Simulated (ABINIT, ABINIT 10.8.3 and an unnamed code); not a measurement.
# Do two plane-wave codes agree on VCu3S4 (Sulvanite)?

Aim: repeat a many-body step on VCu3S4 (Sulvanite) in a second program.

Method: LDA and many-body steps on it, plane waves, in ABINIT 10.8.3 and the unnamed code.

Report form: the programs' logs are mostly left out.

In doubt: a PseudoDojo file used here is known to give poor structures and forces (steps 2, 3, 4, 5, 7), which bears on pressures, cells, forces and phonons; one-shot GW on d or f shells is unsure (step 6), so the values of those runs are not to be relied on.

## Step 1: The starting structure

The structure is cubic, space group P-43m (No. 215). The conventional cell has a = 5.391 Å, b = 5.391 Å, c = 5.391 Å, α = 90.00°, β = 90.00°, γ = 90.00°. V has 4 S at 2.21 Å nearest. Nearest to Cu lie 4 S at 2.30 Å. Nearest to S lie 1 V at 2.21 Å and 3 Cu at 2.30 Å. Farther neighbours and most contacts between anions are not listed.

The cell and positions come from the Crystallography Open Database and are kept as given unless a step says otherwise.

## Step 2: Empty states on the mesh, 2×2×2 mesh, 564 bands

This step: ABINIT 10.8.3; DFT, LDA, plane waves, norm-conserving pseudopotentials.

The sums over transitions need many empty states on a uniform mesh; this step solves for them.

The input, run.abi:

```
acell 3*1.0 Angstrom
rprim 
  5.391200000000 0.000000000000 0.000000000000
  0.000000000000 5.391200000000 0.000000000000
  0.000000000000 0.000000000000 5.391200000000
ntypat 3
znucl 23 29 16
natom 8
typat 1 2 2 2 3 3 3 3
xred 
  0.000000000000 0.000000000000 0.000000000000
  0.500000000000 0.000000000000 0.000000000000
  0.000000000000 0.500000000000 0.000000000000
  0.000000000000 0.000000000000 0.500000000000
  0.237200000000 0.237200000000 0.237200000000
  0.237200000000 0.762800000000 0.762800000000
  0.762800000000 0.762800000000 0.237200000000
  0.762800000000 0.237200000000 0.762800000000
pp_dirpath "pseudos"
pseudos "V.upf, Cu.upf, S.upf"
ecut 38
ngkpt 2 2 2
nshiftk 1
shiftk 0 0 0
kptopt 1
chksymbreak 0
iscf -2
irdden 1
istwfk *1
nband 564
nbdbuf 50
tolwfr 1e-09
nstep 60
prtvol 0
indata_prefix "in"
outdata_prefix "out"
tmpdata_prefix "tmp"
```

On the command line:

```console
$ OMP_NUM_THREADS=1 mpirun -n 4 abinit run.abi > log
```

This step gave:

```
gap                                                           : 0.9837 eV
k of the valence top                                          : 0.5, 0.5, 0.5
k of the conduction bottom                                    : 0.5, 0, 0
least direct gap                                              : 1.388 eV
k points computed                                             : 4
lowest point of the top converged band, above the valence top : 109.9593 eV
```

On this mesh the gap is 0.984 eV.

The density comes from a self-consistent run that is not shown.

## Step 3: Screening, 2×2×2 mesh, 237 bands, screening to 141.5 eV

The RPA dielectric matrix is built and inverted for each q.

This step: RPA screening on LDA, plane waves, norm-conserving pseudopotentials.

run.abi: that of step 2 with these lines changed.

```diff
@@ -26,10 +26,11 @@
 chksymbreak 0
-iscf -2
-irdden 1
 istwfk *1
-nband 564
-nbdbuf 50
-tolwfr 1e-09
-nstep 60
-prtvol 0
+occopt 1
+irdwfk 1
+optdriver 3
+nband 237
+ecuteps 5.2
+inclvkb 2
+awtr 1
+symchi 1
 indata_prefix "in"
```

This step gave:

```yaml
eps_infinity_with_local_fields_on_this_mesh_along_the_program_s_q_direction: 7.784
the_same_without_local_fields: 10.01
plasma_frequency: 28.76 eV
plane_waves_in_the_screening_matrix: 619
```

Local fields lower ε∞ by 22 %. On a Γ-centred mesh this coarse the value itself is usually too large, while a short band sum pulls it down.

## Step 4: ABINIT, norm-conserving, Godby-Needs plasmon pole

The self-energy is evaluated for the states that the input lists, and the levels follow from it, in one-shot runs by the linearised quasiparticle equation.

This step: G0W0 on LDA, plane waves, norm-conserving pseudopotentials.

run.abi: that of step 3 with these lines changed.

```diff
@@ -29,8 +29,21 @@
 irdwfk 1
-optdriver 3
+optdriver 4
 nband 237
+gwcalctyp 0
+ecutsigx 38
+symsigma 1
+nkptgw 4
+kptgw 
+  0.5000000000 0.5000000000 0.5000000000
+  0.5000000000 0.0000000000 0.0000000000
+  0.5000000000 0.5000000000 0.0000000000
+  0.0000000000 0.0000000000 0.0000000000
+bdgw 
+  45 49
+  46 49
+  45 49
+  45 49
 ecuteps 5.2
-inclvkb 2
-awtr 1
-symchi 1
+irdscr 1
+ppmodel 1
 indata_prefix "in"
```

This step gave:

```
G0W0 gap on the mesh                         : 2.215 eV
starting gap on the mesh                     : 0.9837 eV
k of the valence top                         : 0.5, 0.5, 0.5
k of the conduction bottom                   : 0.5, 0, 0
Z at the valence top                         : 0.751
Z at the conduction bottom                   : 0.74
least direct G0W0 gap on the computed points : 2.628 eV
```

The gap on the mesh goes from 0.98 eV to 2.21 eV, a correction of +1.23 eV.

## Step 5: unnamed code, norm-conserving, Godby-Needs plasmon pole

This step: unnamed code; G0W0 on LDA, plane waves, norm-conserving pseudopotentials.

G0W0 replaces the xc potential by the self-energy, built once from these orbitals. Only a window of levels is corrected, while the sums run over the empty bands that the input names.

The input, input.yaml:

```yaml
crystal:
  lattice:
    - [5.3912, 0.0, 0.0]
    - [0.0, 5.3912, 0.0]
    - [0.0, 0.0, 5.3912]
  atoms:
    - { symbol: V, position: [0.0, 0.0, 0.0] }
    - { symbol: Cu, position: [0.5, 0.0, 0.0] }
    - { symbol: Cu, position: [0.0, 0.5, 0.0] }
    - { symbol: Cu, position: [0.0, 0.0, 0.5] }
    - { symbol: S, position: [0.2372, 0.2372, 0.2372] }
    - { symbol: S, position: [0.2372, 0.7628, 0.7628] }
    - { symbol: S, position: [0.7628, 0.7628, 0.2372] }
    - { symbol: S, position: [0.7628, 0.2372, 0.7628] }
kpoints:
  mp_grid: { grid: [2, 2, 2] }
hamiltonian:
  xc: lda
  pseudopotentials: { kind: nc, accuracy: standard }
scf:
  occupations: { method: fixed }
gw:
  n_empty_bands: 190
  ecut_chi: 141.5
  qp_bands: [v2, c2]
  qp_kpoints: [[0.5, 0.5, 0.5], [0.5, 0.0, 0.0], [0.5, 0.5, 0.0], [0.0, 0.0, 0.0]]
  screening: { model: godby_needs }
  pair_densities: pseudo
  plasmon_pole_fit_frequency: 28.7603
basis:
  ecutwfc: 1034.03
```

On the command line:

```console
$ dft run input.yaml --threads 4 --pin off --max-ram 14745MiB --backend cpu --events-out ev --progress --plain --runs-dir out
```

Run time: 30 s. Hardware: 4 threads; peak memory 1.8 GiB.

This step gave:

```
G0W0 gap on the mesh           : 2.253 eV
starting gap on the mesh       : 0.9601 eV
Z at the valence top           : 0.7478
Z at the conduction bottom     : 0.7359
k of the valence top           : -0.5, -0.5, -0.5
k of the conduction bottom     : 0, 0, -0.5
gap by the linearised equation : 2.262 eV
```

Against G0W0 in ABINIT (2×2×2 mesh, 237 bands, screening to 141.5 eV, Godby-Needs plasmon pole), the gap moves by +0.038 eV.

## Step 6: unnamed code, PAW, contour deformation

This step: G0W0 on LDA, plane waves, PAW.

input.yaml: that of step 5 with these lines changed.

```diff
@@ -18,3 +18,2 @@
   xc: lda
-  pseudopotentials: { kind: nc, accuracy: standard }
 scf:
@@ -26,6 +25,2 @@
   qp_kpoints: [[0.5, 0.5, 0.5], [0.5, 0.0, 0.0], [0.5, 0.5, 0.0], [0.0, 0.0, 0.0]]
-  screening: { model: godby_needs }
-  pair_densities: pseudo
-  plasmon_pole_fit_frequency: 28.7603
-basis:
-  ecutwfc: 1034.03
+  screening: { model: contour_deformation }
```

Wall time 20 s (4 threads); peak memory 0.89 GiB; 78 s of CPU time.

This step gave:

- G0W0 gap on the mesh: 2.127 eV
- starting gap on the mesh: 0.9619 eV
- Z at the valence top: 0.6912
- Z at the conduction bottom: 0.6768
- k of the valence top: -0.5, -0.5, -0.5
- k of the conduction bottom: 0, 0, -0.5
- gap by the linearised equation: 2.189 eV

Against G0W0 in ABINIT (2×2×2 mesh, 237 bands, screening to 141.5 eV, Godby-Needs plasmon pole), the gap moves by −0.088 eV.

## Step 7: unnamed code, norm-conserving, contour deformation

This step: G0W0 on LDA, plane waves, norm-conserving pseudopotentials.

input.yaml: that of step 6 with these lines changed.

```diff
@@ -18,2 +18,3 @@
   xc: lda
+  pseudopotentials: { kind: nc, accuracy: standard }
 scf:
@@ -26 +27,4 @@
   screening: { model: contour_deformation }
+  pair_densities: pseudo
+basis:
+  ecutwfc: 1034.03
```

Elapsed: 31 s, on 4 threads; peak memory 1.8 GiB; 2 min of CPU time.

This step gave:

```yaml
g0w0_gap_on_the_mesh: 2.179 eV
starting_gap_on_the_mesh: 0.9601 eV
k_of_the_valence_top: -0.5, -0.5, -0.5
k_of_the_conduction_bottom: 0, 0, -0.5
gap_by_the_linearised_equation: 2.214 eV
```

Against G0W0 in the unnamed code (2×2×2 mesh, 237 bands, screening to 141.5 eV, contour deformation), the gap moves by +0.052 eV.

## Step 8: The runs together

Times are wall times on the hardware named with each run, good to a factor of about two.

```tsv
run	mesh	bands	screening cutoff (eV)	DFT gap (eV)	gap on the mesh (eV)	direct (eV)	ε∞ used	time
ABINIT, norm-conserving, Godby-Needs plasmon pole	2×2×2	237	141.5	0.984	2.215	2.628	7.78	-
unnamed code, norm-conserving, Godby-Needs plasmon pole	2×2×2	237	141.5	0.960	2.253	-	7.84	30 s
unnamed code, PAW, contour deformation	2×2×2	237	141.5	0.962	2.127	-	7.81	20 s
unnamed code, norm-conserving, contour deformation	2×2×2	237	141.5	0.960	2.179	-	7.84	31 s
```

## Step 9: Results

- ABINIT, norm-conserving, Godby-Needs plasmon pole: 2.215 eV
- unnamed code, norm-conserving, Godby-Needs plasmon pole: 2.253 eV
- unnamed code, PAW, contour deformation: 2.127 eV
- unnamed code, norm-conserving, contour deformation: 2.179 eV
- known limits: not at the basis limit; no spin polarisation; d shell near the gap, gap tends to lie low; d states lean on the start; coarse k mesh

In words: unnamed code, norm-conserving, Godby-Needs plasmon pole lies +0.038 eV from ABINIT, norm-conserving, Godby-Needs plasmon pole; the starts differ by −0.024 eV and the shifts by +0.062 eV. The unnamed code solves the quasiparticle equation for its root while ABINIT linearises it; linearised, the unnamed code gives 2.262 eV, +0.047 eV from ABINIT. The unnamed code, PAW, contour deformation lies −0.088 eV from ABINIT, norm-conserving, Godby-Needs plasmon pole; the starts differ by −0.022 eV and the shifts by −0.066 eV. The unnamed code solves the quasiparticle equation for its root while ABINIT linearises it; linearised, the unnamed code gives 2.188 eV, −0.027 eV from ABINIT. The unnamed code, norm-conserving, contour deformation lies −0.036 eV from ABINIT, norm-conserving, Godby-Needs plasmon pole; the starts differ by −0.024 eV and the shifts by −0.013 eV. The unnamed code solves the quasiparticle equation for its root while ABINIT linearises it; linearised, the unnamed code gives 2.214 eV, −0.001 eV from ABINIT. Rows with PAW differ in potentials and in the treatment of core-valence exchange; only pairs with norm-conserving files and the same frequency model test the programs themselves. The unnamed code builds its density on the GW mesh itself and its time holds the whole chain; ABINIT read a density from a denser mesh. Bands and cutoff are finite, so the gap is not at the basis limit. The miss can reach some tenths of an eV and take either sign; the mesh is an error of its own. The 2×2×2 mesh is coarse for this cell (its supercell is 11 Å along the shortest edge). The RPA ε∞ on it, from the LDA start, is 7.84; such meshes misread the long-range screening, most where the gap is narrow. The runs have no spin polarisation. For a closed low-spin shell that is the natural state; where a d or f shell is open it is a constraint, and the gap is then not the crystal's own. A d shell, filled or nearly so, lies near the gap. One-shot GW converges very slowly in bands there, not always from below, and on a semilocal start the gap tends to come out low; starts rich in exact exchange can overshoot instead. With d states at the gap, one-shot GW leans hard on its start.

[Paths, hosts, dates, memory and timing lines, banners, echoed tables and standing remarks are left out of the program output.]

[Logs are printed without paths, hosts, clocks, repeated set-up lines and the standing remarks that a program may print on its own settings, such as how far it seeks lower states.]

[Runs of the session that timed out or met a known fault of the program may be left out.]

[Hosts, paths, dates, database ids (printed as entryN), source tags and the programs' standing remarks are cut or masked in the printed files.]

[G0W0 gaps are taken among the corrected bands and points alone; a level outside them can change the order at an edge.]

[Where the unnamed code stands beside ABINIT at settings called matched, ABINIT's density can come from a denser mesh and the files from another edition; pairs whose starting gaps differed by over 0.03 eV were left out, so agreement reads better than it is.]
